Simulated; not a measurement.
# Charge state −1 of H_i (bond centre, by O) in BaTiO3 (R3m)

How does the lattice of BaTiO3 (R3m) respond to H_i (bond centre, by O) at charge −1, and which states lie at the filling edge? The model is a cell of 40 host atoms with 1 H put in.

Method: plane-wave PAW DFT, LDA; relaxation and single points of a defect supercell at fixed charge in a uniform background.

## (1) Set-up

The cell holds 41 atoms: 8 Ba, 8 Ti, 24 O and 1 H. Its edges and angles: a = 7.891 Å, b = 7.891 Å, c = 7.891 Å, α = 89.9°, β = 89.9°, γ = 89.9°. It derives from BaTiO3 (space group R3m). Nearest the centre at fractional (0.751, 0.751, 0.373): H41 at 0.00 Å, Ti32 at 0.94 Å, O34 at 0.94 Å, O35 at 2.16 Å, O33 at 2.16 Å, O23 at 2.27 Å, O15 at 2.27 Å, Ba6 at 2.95 Å. The cell carries charge −1.

Coordinates:

```xyz
41
Lattice="5.5763 3.2195 4.5610 -5.5763 3.2195 4.5610 0.0000 -6.4389 4.5610" Properties=species:S:1:pos:R:3 pbc="T T T"
Ba    0.0000    0.0000   -0.0072
Ti    0.0000    0.0000    3.4724
O    -1.3826    0.7982    4.4803
O     0.0000   -1.5964    4.4803
O     1.3826    0.7982    4.4803
Ba    0.0000   -3.2195    2.2733
Ti    0.0000   -3.2195    5.7529
O    -1.3826   -2.4212    6.7608
O     0.0000   -4.8159    6.7608
O     1.3826   -2.4212    6.7608
Ba   -2.7881    1.6097    2.2733
Ti   -2.7881    1.6097    5.7529
O    -4.1707    2.4080    6.7608
O    -2.7881    0.0133    6.7608
O    -1.4056    2.4080    6.7608
Ba   -2.7881   -1.6097    4.5538
Ti   -2.7881   -1.6097    8.0334
O    -4.1707   -0.8115    9.0413
O    -2.7881   -3.2062    9.0413
O    -1.4056   -0.8115    9.0413
Ba    2.7881    1.6097    2.2733
Ti    2.7881    1.6097    5.7529
O     1.4056    2.4080    6.7608
O     2.7881    0.0133    6.7608
O     4.1707    2.4080    6.7608
Ba    2.7881   -1.6097    4.5538
Ti    2.7881   -1.6097    8.0334
O     1.4056   -0.8115    9.0413
O     2.7881   -3.2062    9.0413
O     4.1707   -0.8115    9.0413
Ba    0.0000    3.2195    4.5538
Ti    0.0000    3.2195    8.0334
O    -1.3826    4.0177    9.0413
O     0.0000    1.6230    9.0413
O     1.3826    4.0177    9.0413
Ba    0.0000    0.0000    6.8343
Ti    0.0000    0.0000   10.3139
O    -1.3826    0.7982   11.3218
O     0.0000   -1.5964   11.3218
O     1.3826    0.7982   11.3218
H     0.0000    2.4295    8.5492
```

The host's dielectric constants go in as inputs: (6.34, 6.34, 6.04) for the electrons alone, (86.50, 86.50, 48.10) with the ions, computed on the host (DFPT, PBEsol, on the LDA cell), and a cell off the functional's own equilibrium shifts the ionic part.

The cell's shortest repeat is 7.9 Å.

## (2) Relaxing the atoms, LDA

Random displacements of about 0.03 Å break the site symmetry at the start, so that the relaxation can reach a distorted minimum if there is one. Forces are taken at one point at (¼, ¼, ¼). The cell holds 1 electron more than the neutral one, with a uniform background that keeps it neutral on the whole.

Input file qm1.relax/input.yaml:

```yaml
crystal:
  lattice:
    - [2.78814502, 1.60973626, 2.28049556]
    - [-2.78814502, 1.60973626, 2.28049556]
    - [0.0, -3.21947257, 2.28049553]
  atoms:
    - { symbol: Ba, position: [-0.00105269, -0.00105269, -0.00105269] }
    - { symbol: Ti, position: [0.50755083, 0.50755083, 0.50755083] }
    - { symbol: O, position: [0.48957682, 0.98544922, 0.48957682] }
    - { symbol: O, position: [0.48957682, 0.48957682, 0.98544922] }
    - { symbol: O, position: [0.98544922, 0.48957682, 0.48957682] }
  supercell: [2, 2, 2]
  defects:
    - { interstitial: { symbol: H, position: [0.750572, 0.750572, 0.373264] } }
total_charge: -1
basis:
  ecutwfc: 420
  xc_grid: 2
hamiltonian:
  xc: lda
  pseudopotentials: { kind: paw, paw: { folder: soft_1 }, xc_functional: pbe }
kpoints:
  mp_grid: { grid: [1, 1, 1], shift: [0.25, 0.25, 0.25] }
scf:
  occupations: { method: fixed }
  max_iter: 100
output:
  forces: true
  charged_corrections: { epsilon: [6.34, 6.34, 6.04], static_epsilon: [86.5, 86.5, 48.1] }
relax:
  f_tol: 0.02
  max_steps: 80
  random_displacement: { amplitude: 0.03, seed: 683 }
checkpoint:
  write: "../qm1.relax.run"
  compress: false
  write_wavefunctions: true
  write_every: 100000
```

Command:

```bash
$ dft run input.yaml --threads 4 --pin off --max-ram 15073MiB --backend cpu --events-out ev --progress --plain --runs-dir out
```

Numbers of over 12 decimals in the logs are rounded to 6 here.

Output:

```text
[... repeated set-up lines and file paths are left out, and long positions are rounded to six places ...]
Engine: dft, aarch64-unknown-linux-gnu
Pseudopotentials: kind: paw
Pseudopotential: Ba, paw, valence charge 10, recommended cutoff 420 eV (normal), soft_1/Ba.paw
Pseudopotential: Ti, paw, valence charge 12, recommended cutoff 420 eV (normal), soft_1/Ti.paw
Pseudopotential: O, paw, valence charge 6, recommended cutoff 420 eV (normal), soft_1/O.paw
Pseudopotential: H, paw, valence charge 1, recommended cutoff 420 eV (normal), soft_1/H.paw
Functional definition: SPW92
  exchange = slater_x
  correlation = pw_c
Crystal: 41 atoms, lattice volume = 491.293 Å³
Basis set: ecut = 420 eV, 9651 PW (Γ), exchange–correlation on 108×108×108 points (8 copies of the dense FFT grid, shifted against one another)
Bands: 202, of which v1, the nominal top of the filled ones, is band 161 counted from 1 (160 counted from 0)
Symmetry: 1 space group operations
k-points: 1
Non-local potential: Ba, projectors of the file, l = 0: 3, l = 1: 2, l = 2: 2, l = 3: 2
Non-local potential: Ti, projectors of the file, l = 0: 3, l = 1: 2, l = 2: 3, l = 3: 1
Non-local potential: O, projectors of the file, l = 0: 2, l = 1: 2, l = 2: 1
Non-local potential: H, projectors of the file, l = 0: 2, l = 1: 1
PAW form: soft (Blöchl's): semilocal exchange-correlation on the pseudo side does not see the compensation charge
PAW frozen core: Ba, regenerated for the run's functional, and the local potential with it (the file was generated under x = pbe(κ = 0.804, μ = 0.219515), c = pbe(β = 0.066725))
PAW frozen core: Ti, regenerated for the run's functional, and the local potential with it (the file was generated under x = pbe(κ = 0.804, μ = 0.219515), c = pbe(β = 0.066725))
PAW frozen core: O, regenerated for the run's functional, and the local potential with it (the file was generated under x = pbe(κ = 0.804, μ = 0.219515), c = pbe(β = 0.066725))
PAW one-centre angular grid: Ba, 194 points (default); XC on 64 Gauss nodes
PAW one-centre angular grid: Ti, 590 points (default); XC on 64 Gauss nodes
PAW one-centre angular grid: O, 110 points (default); XC on 64 Gauss nodes
PAW one-centre angular grid: H, 110 points (default); XC on 64 Gauss nodes
Initial density: superposition of atomic densities (chi_scale 0.1, normalization cell, long waves kept (reshape's long-wave potential 0.02 eV rms))
Initial wavefunctions: pseudopotential atomic-orbital guess
Functional: x = slater, c = lda
SCF iter   1: F=—  HF=-79233.351305 eV  |F-HF|=—  |Δ(HF+E_count)|=         —  Δρ=7.36e-2  dr2=3.13e1  ethr=3.10e-3  ⟨swp⟩=5.0  Hψ=641  notcnv=0  defer=38
preconditioner: auto → Resta (q_TF=auto, 2.543 Å⁻¹)  ε∞=5.9  [insulator: Δε(μ)=0.019 eV  Ē_g=11.814 eV  n_scr=146 (ndim 8)  ℏωp=26.1 eV  f_vac=0.000  ε∞_Penn≈5.9]
SCF iter   2: F=—  HF=-79231.623527 eV  |F-HF|=—  |Δ(HF+E_count)|=    1.73e0  Δρ=4.90e-2  dr2=2.07e1  ethr=3.10e-3  ⟨swp⟩=3.0  Hψ=378  notcnv=0  defer=37
SCF iter   3: F=—  HF=-79229.062044 eV  |F-HF|=—  |Δ(HF+E_count)|=    2.56e0  Δρ=2.74e-2  dr2=4.68e0  ethr=3.10e-3  ⟨swp⟩=2.0  Hψ=379  notcnv=0  defer=36
SCF iter   4: F=—  HF=-79229.061807 eV  |F-HF|=—  |Δ(HF+E_count)|=   2.37e-4  Δρ=2.50e-2  dr2=4.95e0  ethr=1.45e-3  ⟨swp⟩=3.0  Hψ=551  notcnv=0  defer=37
SCF iter   5: F=—  HF=-79228.459839 eV  |F-HF|=—  |Δ(HF+E_count)|=   6.02e-1  Δρ=1.54e-2  dr2=1.27e0  ethr=1.45e-3  ⟨swp⟩=3.0  Hψ=239  notcnv=0  defer=36
SCF iter   6: F=—  HF=-79228.342148 eV  |F-HF|=—  |Δ(HF+E_count)|=   1.18e-1  Δρ=1.01e-2  dr2=5.29e-1  ethr=3.93e-4  ⟨swp⟩=2.0  Hψ=221  notcnv=0  defer=36
SCF iter   7: F=—  HF=-79228.349254 eV  |F-HF|=—  |Δ(HF+E_count)|=   7.11e-3  Δρ=1.33e-2  dr2=1.16e0  ethr=1.64e-4  ⟨swp⟩=3.0  Hψ=235  notcnv=0  defer=39
SCF iter   8: F=—  HF=-79228.304823 eV  |F-HF|=—  |Δ(HF+E_count)|=   4.44e-2  Δρ=7.70e-3  dr2=2.21e-1  ethr=1.64e-4  ⟨swp⟩=3.0  Hψ=172  notcnv=0  defer=38
SCF iter   9: F=—  HF=-79228.298132 eV  |F-HF|=—  |Δ(HF+E_count)|=   6.69e-3  Δρ=6.13e-3  dr2=2.40e-1  ethr=6.86e-5  ⟨swp⟩=2.0  Hψ=169  notcnv=0  defer=39
SCF iter  10: F=—  HF=-79228.295153 eV  |F-HF|=—  |Δ(HF+E_count)|=   2.98e-3  Δρ=3.62e-3  dr2=7.15e-2  ethr=6.86e-5  ⟨swp⟩=2.0  Hψ=168  notcnv=0  defer=39
SCF iter  11: F=—  HF=-79228.294773 eV  |F-HF|=—  |Δ(HF+E_count)|=   3.80e-4  Δρ=3.72e-3  dr2=7.37e-2  ethr=2.22e-5  ⟨swp⟩=2.0  Hψ=169  notcnv=0  defer=39
SCF iter  12: F=—  HF=-79228.294579 eV  |F-HF|=—  |Δ(HF+E_count)|=   1.94e-4  Δρ=3.89e-3  dr2=9.22e-2  ethr=2.22e-5  ⟨swp⟩=2.0  Hψ=169  notcnv=0  defer=39
SCF iter  13: F=—  HF=-79228.293219 eV  |F-HF|=—  |Δ(HF+E_count)|=   1.36e-3  Δρ=4.50e-4  dr2=1.20e-3  ethr=2.22e-5  ⟨swp⟩=2.0  Hψ=168  notcnv=0  defer=38
SCF iter  14: F=—  HF=-79228.293935 eV  |F-HF|=—  |Δ(HF+E_count)|=   7.16e-4  Δρ=4.28e-4  dr2=1.00e-3  ethr=3.72e-7  ⟨swp⟩=2.0  Hψ=298  notcnv=0  defer=36
SCF iter  15: F=—  HF=-79228.293915 eV  |F-HF|=—  |Δ(HF+E_count)|=   2.06e-5  Δρ=1.11e-4  dr2=5.64e-5  ethr=3.12e-7  ⟨swp⟩=2.0  Hψ=167  notcnv=0  defer=36
SCF iter  16: F=—  HF=-79228.293915 eV  |F-HF|=—  |Δ(HF+E_count)|=   1.75e-7  Δρ=1.51e-4  dr2=1.21e-4  ethr=1.75e-8  ⟨swp⟩=2.0  Hψ=287  notcnv=0  defer=36
SCF iter  17: F=—  HF=-79228.293912 eV  |F-HF|=—  |Δ(HF+E_count)|=   2.53e-6  Δρ=5.84e-5  dr2=1.40e-5  ethr=1.75e-8  ⟨swp⟩=2.0  Hψ=167  notcnv=0  defer=36
SCF iter  18: F=-79228.293911 eV  HF=-79228.293912 eV  |F-HF|=3.30e-7  |Δ(HF+E_count)|=   6.79e-7  Δρ=1.05e-5  dr2=4.66e-7  ethr=3.11e-9  ⟨swp⟩=3.0  Hψ=520  notcnv=0
SCF 1 converged in 18 iterations: F = -79228.293911 eV  dr2 = 4.66e-7
  greatest PAW one-centre occupation: 0.999 electrons in one spin orbital (limit 2), on the Ti atom at site 31 (counted from 0), in its partial waves of l = 1
relax step   1: F+E_penalty+E_count = -79228.29391148 eV  Δ(F+E_penalty+E_count) = +0.000e0 eV  max|allowed force component| = 2.962e1 eV/Å  Δτ_max = 0.0000 Å  (18 SCF iters, dr2 threshold 1.00e-5 eV, accepted)
[... the SCF cycles and remarks between the steps are left out from here to the last step ...]
relax step   2: F+E_penalty+E_count = -79232.79626275 eV  Δ(F+E_penalty+E_count) = -4.502e0 eV  max|allowed force component| = 1.265e1 eV/Å  Δτ_max = 0.1950 Å  (16 SCF iters, dr2 threshold 1.00e-4 eV, accepted)
relax step   3: F+E_penalty+E_count = -79235.43509133 eV  Δ(F+E_penalty+E_count) = -2.639e0 eV  max|allowed force component| = 4.770e0 eV/Å  Δτ_max = 0.1927 Å  (14 SCF iters, dr2 threshold 1.00e-4 eV, accepted)
relax step   4: F+E_penalty+E_count = -79236.08087671 eV  Δ(F+E_penalty+E_count) = -6.458e-1 eV  max|allowed force component| = 3.143e0 eV/Å  Δτ_max = 0.2000 Å  (12 SCF iters, dr2 threshold 1.00e-4 eV, accepted)
relax step   5: F+E_penalty+E_count = -79236.64515646 eV  Δ(F+E_penalty+E_count) = -5.643e-1 eV  max|allowed force component| = 1.803e0 eV/Å  Δτ_max = 0.2000 Å  (10 SCF iters, dr2 threshold 1.00e-4 eV, accepted)
relax step   6: F+E_penalty+E_count = -79237.11744466 eV  Δ(F+E_penalty+E_count) = -4.723e-1 eV  max|allowed force component| = 2.108e0 eV/Å  Δτ_max = 0.1950 Å  (9 SCF iters, dr2 threshold 1.00e-4 eV, accepted)
relax step   7: F+E_penalty+E_count = -79237.60952824 eV  Δ(F+E_penalty+E_count) = -4.921e-1 eV  max|allowed force component| = 2.498e0 eV/Å  Δτ_max = 0.1945 Å  (9 SCF iters, dr2 threshold 1.00e-4 eV, accepted)
relax step   8: F+E_penalty+E_count = -79238.08911558 eV  Δ(F+E_penalty+E_count) = -4.796e-1 eV  max|allowed force component| = 2.287e0 eV/Å  Δτ_max = 0.1926 Å  (9 SCF iters, dr2 threshold 1.00e-4 eV, accepted)
relax step   9: F+E_penalty+E_count = -79238.33153000 eV  Δ(F+E_penalty+E_count) = -2.424e-1 eV  max|allowed force component| = 6.807e-1 eV/Å  Δτ_max = 0.2000 Å  (10 SCF iters, dr2 threshold 1.00e-4 eV, accepted)
relax step  10: F+E_penalty+E_count = -79238.24005541 eV  Δ(F+E_penalty+E_count) = +9.147e-2 eV  max|allowed force component| = 1.761e0 eV/Å  Δτ_max = 0.0945 Å  (12 SCF iters, dr2 threshold 4.11e-5 eV, rejected (line search))
relax step  11: F+E_penalty+E_count = -79238.37407120 eV  Δ(F+E_penalty+E_count) = -4.254e-2 eV  max|allowed force component| = 1.275e-1 eV/Å  Δτ_max = 0.0461 Å  (16 SCF iters, accepted)
relax step  12: F+E_penalty+E_count = -79238.38550129 eV  Δ(F+E_penalty+E_count) = -1.143e-2 eV  max|allowed force component| = 5.044e-2 eV/Å  Δτ_max = 0.0492 Å  (11 SCF iters, dr2 threshold 1.02e-6 eV, accepted)
relax step  13: F+E_penalty+E_count = -79238.36495439 eV  Δ(F+E_penalty+E_count) = +2.055e-2 eV  max|allowed force component| = 1.526e-1 eV/Å  Δτ_max = 0.0824 Å  (14 SCF iters, rejected (line search))
relax step  14: F+E_penalty+E_count = -79238.38762468 eV  Δ(F+E_penalty+E_count) = -2.123e-3 eV  max|allowed force component| = 4.320e-2 eV/Å  Δτ_max = 0.0124 Å  (15 SCF iters, accepted)
relax step  15: F+E_penalty+E_count = -79238.38724243 eV  Δ(F+E_penalty+E_count) = +3.822e-4 eV  max|allowed force component| = 3.118e-2 eV/Å  Δτ_max = 0.0224 Å  (10 SCF iters, rejected (line search))
relax step  16: F+E_penalty+E_count = -79238.38763838 eV  Δ(F+E_penalty+E_count) = -1.370e-5 eV  max|allowed force component| = 4.216e-2 eV/Å  Δτ_max = 0.0047 Å  (11 SCF iters, accepted)
relax step  17: F+E_penalty+E_count = -79238.38801980 eV  Δ(F+E_penalty+E_count) = -3.814e-4 eV  max|allowed force component| = 1.148e-2 eV/Å  Δτ_max = 0.0060 Å  (8 SCF iters, dr2 threshold 1.30e-6 eV, accepted)
iter 1 solved again at ethr=1.59e-10 eV; its pass at ethr=3.10e-3 eV (dr2=5.12e-7 eV) is discarded
SCF iter   1: F=—  HF=-79238.388020 eV  |F-HF|=—  |Δ(HF+E_count)|=         —  Δρ=1.11e-5  dr2=5.14e-7  ethr=1.59e-10  ⟨swp⟩=1.0  Hψ=489  notcnv=0  defer=36
SCF iter   2: F=—  HF=-79238.388020 eV  |F-HF|=—  |Δ(HF+E_count)|=   2.26e-8  Δρ=8.87e-6  dr2=4.60e-7  ethr=1.59e-10  ⟨swp⟩=2.0  Hψ=236  notcnv=0  defer=36
SCF iter   3: F=—  HF=-79238.388020 eV  |F-HF|=—  |Δ(HF+E_count)|=   9.31e-9  Δρ=8.11e-6  dr2=6.14e-7  ethr=1.43e-10  ⟨swp⟩=2.0  Hψ=238  notcnv=0  defer=36
SCF iter   4: F=—  HF=-79238.388020 eV  |F-HF|=—  |Δ(HF+E_count)|=   4.25e-8  Δρ=1.48e-5  dr2=2.33e-6  ethr=1.43e-10  ⟨swp⟩=2.0  Hψ=238  notcnv=0  defer=36  recentre
SCF iter   5: F=—  HF=-79238.388020 eV  |F-HF|=—  |Δ(HF+E_count)|=   5.97e-8  Δρ=6.62e-6  dr2=4.74e-7  ethr=1.43e-10  ⟨swp⟩=2.0  Hψ=229  notcnv=0  defer=36
SCF iter   6: F=-79238.388020 eV  HF=-79238.388020 eV  |F-HF|=1.49e-8  |Δ(HF+E_count)|=   1.56e-8  Δρ=1.47e-6  dr2=1.84e-8  ethr=3.11e-11  ⟨swp⟩=2.0  Hψ=470  notcnv=0
SCF 18 converged in 6 iterations: F = -79238.388020 eV  dr2 = 1.84e-8
relax step  18: F+E_penalty+E_count = -79238.38802000 eV  Δ(F+E_penalty+E_count) = -1.941e-7 eV  max|allowed force component| = 1.145e-2 eV/Å  Δτ_max = 0.0000 Å  (6 SCF iters, accepted)
NSCF: frozen V_eff on 1 k-points
the band table was solved once a step of the walk had ended and its energy, with any forces and stress, was formed, with the checks that follow a solve (909 applications of the Hamiltonian). They found nothing against the state; [...]
SCF converged after 6 iterations
Free energy (F): -79238.388020 eV
Harris-Foulkes:  -79238.388020 eV  (|F-HF|=1.49e-8)
Internal energy: -79238.388020 eV  (E = F + TS)
E sigma→0 (E₀):  -79238.388020 eV
Fermi energy:    13.260867 eV
--- Per-component energies (eV) ---
  E_band       = -947.094861
  E_kinetic    = 7616.250634
  E_local      = -17071.818573  (includes V_loc(G=0)·N_el)
  E_nonlocal   = 2582.611436
  E_hartree    = 6579.021716
  E_xc         = -4239.799400
  E_vxc        = -4435.148834  (∫ρ·V_xc dr)
  E_paw        = -51799.943403  (= ΣΔE_a)
  E_vpaw       = -2797.050499  (= ΣTr[D̂ρ^β])
  E_aug_tail   = 0.017260  (compensation charges beyond the density's cutoff)
  E_ewald      = -22911.921570
  E_core_change = 7.193879  (= ΣΔE_core)
  E_smearing   = -0.000000  (= −TS)
  E_closure    = 0.000000  (closes the sum)
  E_deformation_potential = -22.664645  (in the stress; not in F)
  Σ components = -79238.388020   (vs F -79238.388020, Δ=0.00e0)
--- Forces (eV/Å), atoms counted from 1 ---
  atom   1  Ba     0.00436365     0.00446302     0.00002005
  atom   2  Ti     0.00110489     0.00074898    -0.00164868
  [... 3 atoms left out ...]
  atom   6  Ba     0.00412636     0.00235375     0.00497761
  [... 8 atoms left out ...]
  atom  15  O     -0.00522066    -0.00005590    -0.00187626
  atom  16  Ba     0.00159103     0.00355876     0.00426016
  [... 6 atoms left out ...]
  atom  23  O     -0.00587248    -0.00156570     0.00129075
  [... 2 atoms left out ...]
  atom  26  Ba     0.00337166     0.00041319     0.00008930
  [... 5 atoms left out ...]
  atom  32  Ti     0.00126935    -0.00104418    -0.00235172
  atom  33  O     -0.00559226    -0.00533139    -0.00481987
  atom  34  O     -0.00618448     0.00032084     0.00163690
  atom  35  O     -0.00228925     0.00194916     0.00136675
  [... 5 atoms left out ...]
  atom  41  H      0.00549742    -0.00298587    -0.00170070
  max |Σ_I F_I| component: 6.25e-5 eV/Å
--- Charged-cell corrections in eV (Makov–Payne, q = -1.000 e, ε = [86.500, 86.500, 48.100]) ---
  F (periodic)     = -79238.388020  (uncorrected; the corrections below are reported, never added to it)
  E_corr1          = +0.036617  (monopole, q²α_M/2ε̄L, of the cell on which ε is isotropic)
  F Makov-Payne    = -79238.351403  (F + E_corr1; no measured alignment; for a localised charge, not one spread in a band: unchecked)
  no potential alignment in this run, which stands beside a crystal: run the host's input off dft write-host-input, and read the two finished runs by dft place-levels (neither reads a slab, a wire or a sheet, whose cell leaves a vacuum)
--- Band table (eV) ---
  k-point 0: bands = ["-44.6573", "-44.6535", "-44.6462", "-44.6270", [... 194 left out ...] "17.6556", "17.7084", "17.8498", "18.0562"]
--- Relaxed structure (18 steps of the walk, 15 accepted, 0 SCFs on fresh bases) ---
  F+E_penalty+E_count = -79238.38802000 eV   max|allowed force component| = 1.145e-2 eV/Å
  atoms:
    - { symbol: Ba, position: [0.000804, -0.004562, -0.003802] }
    - { symbol: Ti, position: [0.249438, 0.246508, 0.244090] }
    [... 3 atoms left out ...]
    - { symbol: Ba, position: [0.013101, 0.001865, 0.498387] }
    [... 8 atoms left out ...]
    - { symbol: O, position: [0.497134, 0.742963, 0.242906] }
    - { symbol: Ba, position: [0.000101, 0.494749, 0.495147] }
    [... 6 atoms left out ...]
    - { symbol: O, position: [0.746538, 0.493605, 0.242009] }
    [... 2 atoms left out ...]
    - { symbol: Ba, position: [0.484352, 0.001211, 0.497773] }
    [... 5 atoms left out ...]
    - { symbol: Ti, position: [0.748633, 0.732106, 0.226739] }
    - { symbol: O, position: [0.745325, 0.988994, 0.260487] }
    - { symbol: O, position: [0.747320, 0.747528, 0.492685] }
    - { symbol: O, position: [0.994753, 0.744162, 0.242765] }
    [... 5 atoms left out ...]
    - { symbol: H, position: [0.749535, 0.865816, 0.447619] }
```

Elapsed: 1.8 min, on 4 threads of Arm Neoverse V1, shared host; peak memory 0.88 GiB; 6.8 min of CPU time.

The steps of the relaxation:

| step | energy less that of the first step (eV) | largest force component (eV/Å) |
| --- | --- | --- |
| 1 | 0.0000 | 29.6237 |
| 2 | -4.5024 | 12.6515 |
| 3 | -7.1412 | 4.7699 |
| 4 | -7.7870 | 3.1433 |
| 5 | -8.3512 | 1.8031 |
| 6 | -8.8235 | 2.1077 |
| 7 | -9.3156 | 2.4979 |
| 8 | -9.7952 | 2.2866 |
| 9 | -10.0376 | 0.6807 |
| 10 | -9.9461 | 1.7611 |
| 11 | -10.0802 | 0.1275 |
| 12 | -10.0916 | 0.0504 |
| 13 | -10.0710 | 0.1526 |
| 14 | -10.0937 | 0.0432 |
| 15 | -10.0933 | 0.0312 |
| 16 | -10.0937 | 0.0422 |
| 17 | -10.0941 | 0.0115 |
| 18 | -10.0941 | 0.0114 |

Relaxation steps 10, 13, 15 were tried and not accepted.

The atoms that moved most (Å, from the sites as typed, ahead of the random displacement, the mean shift of all atoms taken out):

| atom | dx | dy | dz | length |
| --- | --- | --- | --- | --- |
| H41 | -0.648 | -0.114 | 0.857 | 1.081 |
| Ti32 | 0.092 | 0.085 | -0.248 | 0.278 |
| Ti22 | 0.058 | -0.031 | -0.113 | 0.131 |
| O33 | 0.024 | -0.114 | 0.054 | 0.129 |
| Ti27 | 0.035 | 0.008 | -0.118 | 0.123 |
| Ba26 | -0.094 | -0.035 | -0.072 | 0.123 |
| Ti12 | 0.030 | 0.010 | -0.118 | 0.122 |
| Ba6 | 0.063 | 0.056 | 0.065 | 0.106 |

The largest force component ends at 0.0114 eV/Å, within the tolerance of 0.02 eV/Å. The energy fell by 10.09 eV, counted from the randomly displaced start.

Neighbours of H41 at the end:

| atom | distance (Å) |
| --- | --- |
| O34 | 0.999 |
| O33 | 1.767 |
| Ti32 | 2.038 |
| Ba6 | 2.376 |
| Ba26 | 2.381 |
| O38 | 2.514 |
| Ti37 | 2.588 |
| O35 | 2.696 |
| O15 | 2.744 |

[end of part 1 of 2]

[Logs are printed without paths, hosts, clocks, repeated set-up lines and the standing remarks that a program may print on its own settings, such as how far it seeks lower states.]

[Hosts, paths, dates, database ids (printed as entryN), source tags and the programs' standing remarks are cut or masked in the printed files.]

[A defect's name tells the site on which it was built; relaxed atoms can leave that site.]

[For some hosts the program warned that the k-mesh of the response run may be too coarse for force constants and the static dielectric constant; such warnings are not shown here.]
